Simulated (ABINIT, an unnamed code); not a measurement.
# LuAs: vibrational entropy S against temperature, fitted and tested on a withheld row

System: LuAs, 1 Lu and 1 As in the cell, space group Fm-3m. Cell as run: a = 4.027, b = 4.027, c = 4.027 Å, angles 60.0, 60.0, 60.0°, 2 atoms.

Method: DFT PBE, scalar-relativistic, plane waves, PseudoDojo norm-conserving pseudopotentials (ABINIT 10.8.3). Settings shared by all rows: cutoff 46 Ha, 8×8×8 k-mesh, nonlocal form Legendre, Gaussian occupations, smearing width 0.01 Ha, 2×2×2 q-mesh, DOS mesh 14×14×14. The base run prints -0.49 GPa, mostly the error of a finite basis; the relaxation, with a smoothed and higher cutoff, had brought the cell to rest. These are harmonic frequencies at zero temperature: anharmonic shifts and linewidths and thermal expansion are left out. Spin-orbit coupling is left out, which can matter for the heavy elements here. Electron-phonon sums were run after this but are left out, since no second program bore their λ out within 30 %; a λ that a log prints is not taken as a result. The cutoff lies under the value recommended for these files.

Harmonic thermodynamic functions per atom, summed over the density of states scaled to three modes an atom; melting is ignored.

Computed values, one withheld:

| temperature (K) | vibrational entropy S (J/mol-atom/K) |
| --- | --- |
| 0 | 0.00 |
| 50 | 4.64 |
| 100 | 14.56 |
| 200 | 29.22 |
| 300 | 38.80 |
| 400 | ? |
| 500 | 51.25 |
| 600 | 55.75 |
| 700 | 59.57 |
| 800 | 62.88 |
| 900 | 65.80 |
| 1000 | 68.42 |

What vibrational entropy S should the row at temperature = 400 K hold? Fit a suitable law to the other rows.

**Law.** At high temperature the harmonic entropy is S = 3R [ln(T/θ₀) + 1] + b/T², with kθ₀ the geometric mean of ħω, so S − 3R ln T is a straight line in 1/T² (3R = 24.943 J/(mol K), T in K). Only rows from 300 K up are used. In symbols, S − 3R ln T = c0 + c1 (10⁴/T²), with vibrational entropy S in J/mol-atom/K.

**Fit.** Least squares on 7 rows: the means are 0.0338953 for 10⁴/T² and -103.785 for S − 3R ln T; the sums about the means are Sxx = 0.00758787 and Sxy = 0.0307637. So c1 = Sxy/Sxx = 4.0543 and c0 = -103.785 − c1 × 0.0338953 = -103.923.

| temperature (K) | 10⁴/T² | S − 3R ln T | computed | fit | computed − fit |
| --- | --- | --- | --- | --- | --- |
| 300 | 0.11111 | -103.4717 | 38.80 | 38.799 | 0.001 |
| 500 | 0.04 | -103.7635 | 51.25 | 51.253 | -0.003 |
| 600 | 0.027778 | -103.8112 | 55.75 | 55.751 | -0.001 |
| 700 | 0.020408 | -103.8362 | 59.57 | 59.566 | 0.004 |
| 800 | 0.015625 | -103.8569 | 62.88 | 62.877 | 0.003 |
| 900 | 0.012346 | -103.8749 | 65.80 | 65.802 | -0.002 |
| 1000 | 0.01 | -103.8829 | 68.42 | 68.420 | 0.000 |

The intercept is 3R (1 − ln θ₀), so θ₀ = exp(1 − c0/3R) = 175 K, or 122 cm⁻¹.

**Prediction.** At temperature = 400 K, 10⁴/T² = 0.0625, the fit gives S − 3R ln T = -103.6696, so the law predicts 45.778 J/mol-atom/K. The computed value is 45.78 J/mol-atom/K, within one unit of its last digit of the prediction. The row lies between fitted rows, so this is an interpolation.

Measured cost of this study's runs, whether or not they are used above (ABINIT, PBE, LuAs, 2 atoms, k-mesh 8×8×8, cutoff 46 Ha), on shared hosts:

| run | q-mesh | hardware | wall time |
| --- | --- | --- | --- |
| single point | – | 16 MPI ranks of Arm Neoverse V1 | 28 s |
| phonons by linear response | 2×2×2 | 16 MPI ranks of Arm Neoverse V1 | 21 min |
| phonon density of states | 2×2×2 | 1 thread of Arm Neoverse V1 | 0.62 s |

Each time is that of one step. Some steps read the files of earlier runs, which need not all be listed here.

[Hosts, paths, dates, database ids (printed as entryN), source tags and the programs' standing remarks are cut or masked in the printed files.]
